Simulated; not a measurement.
# The valence band of H6C2SO2 as photoemission sees it, part 2 of 3

Aim: the valence spectrum of H6C2SO2 from He I to hard X-rays, and which orbitals make each feature.

DFT, PBE, plane-wave PAW, default files, scalar-relativistic (the session's first sound run).

So far: Starting point; Self-consistent run, DOS and bands.

### Step 2. Self-consistent run, DOS and bands (continued)

Table of broadened DOS, unweighted empty DOS by E, zero at the valence-band maximum; read off at these points:

| E (eV) | broadened DOS, unweighted empty DOS (states/eV/cell) |
| --- | --- |
| 5.50 | 0 |
| 6.00 | 0.0126 |
| 6.50 | 1.10 |
| 7.00 | 4.58 |
| 7.50 | 6.30 |
| 8.00 | 8.15 |
| 8.43 | 9.74 |
| 8.50 | 9.64 |
| 9.00 | 7.38 |
| 9.50 | 8.75 |
| 9.73 | 10.3 |
| 10.00 | 8.15 |
| 10.50 | 5.72 |
| 11.00 | 7.43 |
| 11.50 | 6.79 |
| 12.00 | 6.53 |
| 12.50 | 5.50 |
| 13.00 | 6.38 |
| 13.13 | 6.70 |
| 13.50 | 5.84 |
| 14.00 | 4.87 |
| 14.50 | 3.44 |

The spectra weight each projected shell by its atomic cross section (Dirac–Hartree–Slater) and angular factor, for unpolarised light with the analyser at 90° from the beam. Broadening, on top of any smearing of the DOS itself: a Gaussian of 0.35 eV and a Lorentzian of 0.1 eV plus 0.08 times the binding energy (full widths), Fermi edge at 300 K. Curves are cut 10 eV under the photon energy, above any shell that the free atom's threshold puts out of reach, or at the lower edge of the window: 22.8 eV at 60 eV, 22.8 eV at 150 eV, 22.8 eV at 1486.7 eV and 22.8 eV at 9251.7 eV. Dipole terms alone, which is rough above 3 keV; no background, satellites or final-state effects.

How the area divides among the shells (%):

```
shell  60 eV  150 eV  1486.7 eV  9251.7 eV
 C 2s    6.2     9.1       11.3        8.8
 C 2p   15.8     7.3        0.8        0.1
 H 1s    3.1     1.3        0.2        0.1
 O 2s   10.5    25.5       53.4       52.7
 O 2p   59.8    44.4        7.7        1.2
 S 3s    1.5     3.5       17.0       34.0
 S 3p    3.1     8.9        9.7        3.1
```

Cross sections used, in Mb an electron:

```csv
shell,60 eV,150 eV,1486.7 eV,9251.7 eV
C 2s,0.38,0.084,3.1e-4,1.3e-6
C 2p,0.33,0.024,9.8e-6,6.5e-9
H 1s,0.092,0.0055,3.0e-6,6.0e-9
O 2s,0.41,0.15,9.4e-4,4.8e-6
O 2p,0.89,0.098,6.3e-5,5.3e-8
S 3s,0.19,0.067,9.8e-4,1.0e-5
S 3p,0.18,0.071,2.5e-4,5.0e-7
```

At this level the gap is 6.38 eV on the path.

### Step 3. With PBEsol

This step: DFT, PBEsol, plane-wave PAW, default files, scalar-relativistic.

The run is repeated with PBEsol on the same cell, to see how much the levels hang on the functional.

The input, input.yaml:

```yaml
crystal:
  lattice:
    - [3.564495, -3.96597, 0.0]
    - [3.564495, 3.96597, 0.0]
    - [0.0, 0.0, 7.17658]
  atoms:
    - { symbol: S, position: [0.1443, 0.8557, 0.75] }
    - { symbol: S, position: [0.8557, 0.1443, 0.25] }
    - { symbol: O, position: [0.77852, 0.8771, 0.25] }
    - { symbol: O, position: [0.22148, 0.1229, 0.75] }
    - { symbol: O, position: [0.8771, 0.77852, 0.75] }
    - { symbol: O, position: [0.1229, 0.22148, 0.25] }
    - { symbol: C, position: [0.71864, 0.28136, 0.05721] }
    - { symbol: C, position: [0.28136, 0.71864, 0.55721] }
    - { symbol: C, position: [0.28136, 0.71864, 0.94279] }
    - { symbol: C, position: [0.71864, 0.28136, 0.44279] }
    - { symbol: H, position: [0.48639, 0.76513, 0.93668] }
    - { symbol: H, position: [0.51361, 0.23487, 0.43668] }
    - { symbol: H, position: [0.76513, 0.48639, 0.06332] }
    - { symbol: H, position: [0.23487, 0.51361, 0.56332] }
    - { symbol: H, position: [0.51361, 0.23487, 0.06332] }
    - { symbol: H, position: [0.48639, 0.76513, 0.56332] }
    - { symbol: H, position: [0.23487, 0.51361, 0.93668] }
    - { symbol: H, position: [0.76513, 0.48639, 0.43668] }
    - { symbol: H, position: [0.79577, 0.20423, 0.93325] }
    - { symbol: H, position: [0.20423, 0.79577, 0.43325] }
    - { symbol: H, position: [0.20423, 0.79577, 0.06675] }
    - { symbol: H, position: [0.79577, 0.20423, 0.56675] }
kpoints:
  mp_grid: { grid: [4, 4, 4] }
  band_path:
    path:
      - [[0.0, 0.0, 0.0], [-0.5, 0.5, 0.0], [-0.451947, 0.548053, 0.0]]
      - [[0.451947, 0.451947, 0.0], [0.0, 0.0, 0.0], [0.0, 0.0, 0.5], [0.451947, 0.451947, 0.5]]
      - [[-0.451947, 0.548053, 0.5], [-0.5, 0.5, 0.5], [-0.5, 0.5, 0.0]]
      - [[0.0, 0.0, 0.0], [0.0, 0.5, 0.0], [0.0, 0.5, 0.5]]
    npoints: 6
scf:
  occupations: { method: fermi_dirac, width: 0.02 }
  n_extra_bands: 40
hamiltonian:
  xc: pbesol
  pseudopotentials: { kind: paw }
output:
  forces: true
  stress: true
  dos:
    projected:
      site_lists:
        S1: [0, 1]
        O3: [2, 3, 4, 5]
        C7: [6, 7, 8, 9]
        H11: [10, 11, 12, 13, 14, 15, 16, 17]
        H19: [18, 19, 20, 21]
    de: 0.05
    e_range: [-30, 12]
    nscf_kmesh: { grid: [8, 8, 6] }
  fatbands: true
```

Command:

```sh
dft run input.yaml --threads 2 --pin off --max-ram 4096MiB --backend cpu --events-out ev --progress --plain --runs-dir out
```

Numbers of over 12 decimals in the logs are rounded to 6 here.

The log of the run:

```text
[...]
Crystal: 22 atoms, lattice volume = 202.906 Å³
Basis set: ecut = 420 eV, 3941 PW (Γ), exchange–correlation on 72×72×96 points (8 copies of the dense FFT grid, shifted against one another)
Bands: 72, of which v1, the nominal top of the filled ones, is band 32 counted from 1 (31 counted from 0)
Symmetry: 8 space group operations
[...]
k-points: 21 of 64
[...]
SCF iter   1: F=—  HF=-5187.696195 eV  |F-HF|=—  |Δ(HF+E_count)|=         —  Δρ=5.92e-3  dr2=5.90e-2  ethr=1.77e-3  ⟨swp⟩=6.0  Hψ=7766  notcnv=0  defer=259
[...]
SCF iter   8: F=-5187.684769 eV  HF=-5187.684769 eV  |F-HF|=8.06e-9  |Δ(HF+E_count)|=   1.40e-7  Δρ=1.62e-6  dr2=4.11e-9  ethr=1.56e-10  ⟨swp⟩=15.9  Hψ=10095  notcnv=0
SCF 1 converged in 8 iterations: F = -5187.684769 eV  dr2 = 4.11e-9
[...]
NSCF: frozen V_eff on 58 k-points
[...]
SCF converged after 8 iterations
Free energy (F): -5187.684769 eV
[...]
Internal energy: -5187.684769 eV  (E = F + TS)
E sigma→0 (E₀):  -5187.684769 eV
Fermi energy:    3.046056 eV
[...]
--- Forces (eV/Å), atoms counted from 1 ---
  atom   1  S      0.00000000    -1.29373602     0.00000000
  atom   2  S      0.00000000     1.29373602     0.00000000
  atom   3  O     -1.03250235    -0.67700950     0.00000000
  atom   4  O      1.03250235     0.67700950     0.00000000
  atom   5  O     -1.03250235     0.67700950     0.00000000
  atom   6  O      1.03250235    -0.67700950     0.00000000
  atom   7  C      0.00000000     0.37496621     0.52320032
  atom   8  C      0.00000000    -0.37496621     0.52320032
  atom   9  C      0.00000000    -0.37496621    -0.52320032
  atom  10  C      0.00000000     0.37496621    -0.52320032
  atom  11  H      0.14045423    -0.02692753    -0.02254731
  atom  12  H     -0.14045423     0.02692753    -0.02254731
  atom  13  H      0.14045423     0.02692753     0.02254731
  atom  14  H     -0.14045423    -0.02692753     0.02254731
  atom  15  H     -0.14045423     0.02692753     0.02254731
  atom  16  H      0.14045423    -0.02692753     0.02254731
  atom  17  H     -0.14045423    -0.02692753    -0.02254731
  atom  18  H      0.14045423     0.02692753    -0.02254731
  atom  19  H      0.00000000    -0.41544923    -0.54388221
  atom  20  H      0.00000000     0.41544923    -0.54388221
  atom  21  H      0.00000000     0.41544923     0.54388221
  atom  22  H      0.00000000    -0.41544923     0.54388221
  max |Σ_I F_I| component: 2.78e-16 eV/Å
--- Stress (GPa, compression-positive) ---
        5.169238       0.000000       0.000000
        0.000000       2.914703       0.000000
        0.000000       0.000000       1.986183
  P = ⅓ Tr σ = 3.3567 GPa (33.567 kbar)
--- Band table (eV; the first three rows and the last of 21) ---
  k-point 0: bands = [... 28 lower, -0.9502, -0.8471, -0.4570, -0.0878, 6.1747, 6.7106, 6.7128, 6.9368, ... 36 higher]
  k-point 1: bands = [... 28 lower, -0.9231, -0.7466, -0.5000, -0.2584, 6.3786, 6.8827, 6.8921, 7.4035, ... 36 higher]
  k-point 2: bands = [... 28 lower, -0.6184, -0.6184, -0.6117, -0.6117, 6.7924, 6.7924, 7.3639, 7.3639, ... 36 higher]
  k-point 20: bands = [... 28 lower, -0.5021, -0.5021, -0.2959, -0.2959, 7.5887, 7.5887, 7.8905, 7.8905, ... 36 higher]
```

Wall time 55 s (2 threads of Arm Neoverse V2, shared host); peak memory 0.81 GiB; 1.8 min of CPU time.

Numbers from this step:

```
free energy                                    : -5187.6848 eV
Fermi energy                                   : 3.046 eV
pressure                                       : 3.357 GPa
gap on the k-mesh                              : 6.262 eV
share of occupied states in no projected shell : 0.0182 of the occupied states in the window
gap on the path                                : 6.263 eV
least direct gap on the path                   : 6.263 eV
```

Electronic bands along the path, in eV, zero at the valence-band maximum; v1 is the highest filled band, c1 the lowest empty one:

```csv
point,v4,v3,v2,v1
Γ,-0.86,-0.76,-0.37,0.00
halfway,-0.67,-0.48,-0.38,-0.11
Y,-0.58,-0.38,-0.22,-0.17
halfway,-0.58,-0.38,-0.23,-0.17
C0,-0.58,-0.38,-0.23,-0.16
jump to Σ0,-0.58,-0.38,-0.23,-0.16
halfway,-0.59,-0.56,-0.49,-0.07
Γ,-0.86,-0.76,-0.37,0.00
halfway,-0.83,-0.66,-0.41,-0.17
Z,-0.53,-0.53,-0.52,-0.52
halfway,-0.57,-0.57,-0.31,-0.31
A0,-0.43,-0.43,-0.21,-0.21
jump to E0,-0.43,-0.43,-0.21,-0.21
halfway,-0.42,-0.42,-0.21,-0.21
T,-0.41,-0.41,-0.21,-0.21
halfway,-0.51,-0.38,-0.22,-0.18
Y,-0.58,-0.38,-0.22,-0.17
jump to Γ,-0.86,-0.76,-0.37,0.00
halfway,-0.68,-0.63,-0.42,-0.06
S,-0.55,-0.53,-0.29,-0.18
halfway,-0.56,-0.54,-0.27,-0.20
R,-0.56,-0.56,-0.23,-0.23
```

Of the projections kept (S s, S p, O s, O p, C s, C p, H s, not projected), the largest for each band there; the rest of the weight can lie on other orbitals:

```
point        v4        v3        v2        v1
    Γ  O p 0.91  O p 0.90  O p 0.88  O p 0.58
    Y  O p 0.91  O p 0.92  O p 0.60  O p 0.59
   C0  O p 0.91  O p 0.92  O p 0.60  O p 0.59
   Σ0  O p 0.91  O p 0.92  O p 0.60  O p 0.59
    Γ  O p 0.91  O p 0.90  O p 0.88  O p 0.58
    Z  O p 0.58  O p 0.58  O p 0.89  O p 0.89
```

The two runs compared:

```csv
quantity,this run,base run,difference
gap on the path (eV),6.2625,6.3785,-0.116
least direct gap on the path (eV),6.2625,6.3785,-0.116
gap on the k-mesh (eV),6.2625,6.3785,-0.116
```

The two runs differ clearly in the gap on the k-mesh: 6.26 eV against 6.38 eV.

At this level the gap is 6.26 eV on the path.

### Step 4. With RPBE

This step: DFT, RPBE, plane-wave PAW, default files, scalar-relativistic.

The run is repeated with RPBE on the same cell, to see how much the levels hang on the functional.

input.yaml, as its differences from that of step 3:

```diff
@@ -41,3 +41,3 @@
 hamiltonian:
-  xc: pbesol
+  xc: rpbe
   pseudopotentials: { kind: paw }
```

The log of the run:

```text
[...]
Crystal: 22 atoms, lattice volume = 202.906 Å³
Basis set: ecut = 420 eV, 3941 PW (Γ), exchange–correlation on 72×72×96 points (8 copies of the dense FFT grid, shifted against one another)
Bands: 72, of which v1, the nominal top of the filled ones, is band 32 counted from 1 (31 counted from 0)
Symmetry: 8 space group operations
[...]
k-points: 21 of 64
[...]
SCF iter   1: F=—  HF=-5288.512617 eV  |F-HF|=—  |Δ(HF+E_count)|=         —  Δρ=7.12e-3  dr2=1.03e-1  ethr=1.77e-3  ⟨swp⟩=6.0  Hψ=7776  notcnv=0  defer=257
[...]
SCF iter   8: F=-5288.491147 eV  HF=-5288.491147 eV  |F-HF|=6.43e-9  |Δ(HF+E_count)|=   2.05e-7  Δρ=1.31e-6  dr2=3.08e-9  ethr=1.56e-10  ⟨swp⟩=15.5  Hψ=10447  notcnv=0
SCF 1 converged in 8 iterations: F = -5288.491147 eV  dr2 = 3.08e-9
[...]
SCF converged after 8 iterations
Free energy (F): -5288.491147 eV
[...]
Internal energy: -5288.491147 eV  (E = F + TS)
E sigma→0 (E₀):  -5288.491147 eV
Fermi energy:    3.373058 eV
[...]
--- Forces (eV/Å), atoms counted from 1 ---
  atom   1  S      0.00000000    -1.28528448     0.00000000
  atom   2  S      0.00000000     1.28528448     0.00000000
  atom   3  O     -1.44411625    -0.87954053     0.00000000
  atom   4  O      1.44411625     0.87954053     0.00000000
  atom   5  O     -1.44411625     0.87954053     0.00000000
  atom   6  O      1.44411625    -0.87954053     0.00000000
  atom   7  C      0.00000000     0.75128759     0.07056096
  atom   8  C      0.00000000    -0.75128759     0.07056096
  atom   9  C      0.00000000    -0.75128759    -0.07056096
  atom  10  C      0.00000000     0.75128759    -0.07056096
  atom  11  H     -0.09120813     0.12120561     0.00744040
  atom  12  H      0.09120813    -0.12120561     0.00744040
  atom  13  H     -0.09120813    -0.12120561    -0.00744040
  atom  14  H      0.09120813     0.12120561    -0.00744040
  atom  15  H      0.09120813    -0.12120561    -0.00744040
  atom  16  H     -0.09120813     0.12120561    -0.00744040
  atom  17  H      0.09120813     0.12120561     0.00744040
  atom  18  H     -0.09120813    -0.12120561     0.00744040
  atom  19  H     -0.00000000    -0.23606055    -0.35950672
  atom  20  H     -0.00000000     0.23606055    -0.35950672
  atom  21  H     -0.00000000     0.23606055     0.35950672
  atom  22  H     -0.00000000    -0.23606055     0.35950672
  max |Σ_I F_I| component: 1.11e-16 eV/Å
--- Stress (GPa, compression-positive) ---
        8.518423       0.000000       0.000000
        0.000000       6.492384       0.000000
        0.000000       0.000000       5.570630
  P = ⅓ Tr σ = 6.8605 GPa (68.605 kbar)
--- Band table (eV; the first three rows and the last of 21) ---
  k-point 0: bands = [... 28 lower, -0.7583, -0.6210, -0.2701, 0.0777, 6.6620, 7.0717, 7.1043, 7.3128, ... 36 higher]
  k-point 1: bands = [... 28 lower, -0.7060, -0.5358, -0.3096, -0.0811, 6.8480, 7.2535, 7.2747, 7.7869, ... 36 higher]
  k-point 2: bands = [... 28 lower, -0.4185, -0.4185, -0.4120, -0.4120, 7.2188, 7.2188, 7.7174, 7.7174, ... 36 higher]
  k-point 20: bands = [... 28 lower, -0.3088, -0.3088, -0.1127, -0.1127, 7.9281, 7.9281, 8.2493, 8.2493, ... 36 higher]
```

Wall time 54 s (2 threads); peak memory 0.81 GiB.

Numbers from this step:

```
free energy                                    : -5288.4911 eV
Fermi energy                                   : 3.373 eV
pressure                                       : 6.860 GPa
gap on the k-mesh                              : 6.584 eV
share of occupied states in no projected shell : 0.019 of the occupied states in the window
gap on the path                                : 6.584 eV
least direct gap on the path                   : 6.584 eV
```

Electronic bands along the path, in eV, zero at the valence-band maximum; v1 is the highest filled band, c1 the lowest empty one:

```
     point     v4     v3     v2     v1
         Γ  -0.84  -0.70  -0.35   0.00
   halfway  -0.62  -0.46  -0.35  -0.10
         Y  -0.54  -0.34  -0.20  -0.15
   halfway  -0.54  -0.35  -0.21  -0.15
        C0  -0.54  -0.35  -0.21  -0.15
jump to Σ0  -0.54  -0.35  -0.21  -0.15
   halfway  -0.55  -0.53  -0.46  -0.07
         Γ  -0.84  -0.70  -0.35   0.00
   halfway  -0.78  -0.61  -0.39  -0.16
         Z  -0.50  -0.50  -0.49  -0.49
   halfway  -0.54  -0.54  -0.29  -0.29
        A0  -0.40  -0.40  -0.19  -0.19
jump to E0  -0.40  -0.40  -0.19  -0.19
   halfway  -0.39  -0.39  -0.19  -0.19
         T  -0.39  -0.39  -0.19  -0.19
   halfway  -0.47  -0.35  -0.20  -0.17
         Y  -0.54  -0.34  -0.20  -0.15
 jump to Γ  -0.84  -0.70  -0.35   0.00
   halfway  -0.63  -0.60  -0.39  -0.05
         S  -0.51  -0.49  -0.28  -0.17
   halfway  -0.52  -0.51  -0.26  -0.18
         R  -0.52  -0.52  -0.22  -0.22
```

Of the projections kept (S s, S p, O s, O p, C s, C p, H s, not projected), the largest for each band there; the rest of the weight can lie on other orbitals:

```csv
point,v4,v3,v2,v1
Γ,O p 0.91,O p 0.91,O p 0.89,O p 0.59
Y,O p 0.92,O p 0.93,O p 0.60,O p 0.60
C0,O p 0.92,O p 0.93,O p 0.60,O p 0.60
Σ0,O p 0.92,O p 0.93,O p 0.60,O p 0.60
Γ,O p 0.91,O p 0.91,O p 0.89,O p 0.59
Z,O p 0.59,O p 0.59,O p 0.90,O p 0.90
```

(Part 2 of 3 ends here.)

[Logs are printed without paths, hosts, clocks, repeated set-up lines and the standing remarks that a program may print on its own settings, such as how far it seeks lower states.]

[Hosts, paths, dates, database ids (printed as entryN), source tags and the programs' standing remarks are cut or masked in the printed files.]

[Maps of the electrostatic potential energy from the program leave out the sawtooth potential of an applied field or a dipole correction, so their vacuum need not be flat; work functions include it.]

[Peak lists hold at most the 14 tallest peaks of each spectrum; further lines can be left out.]
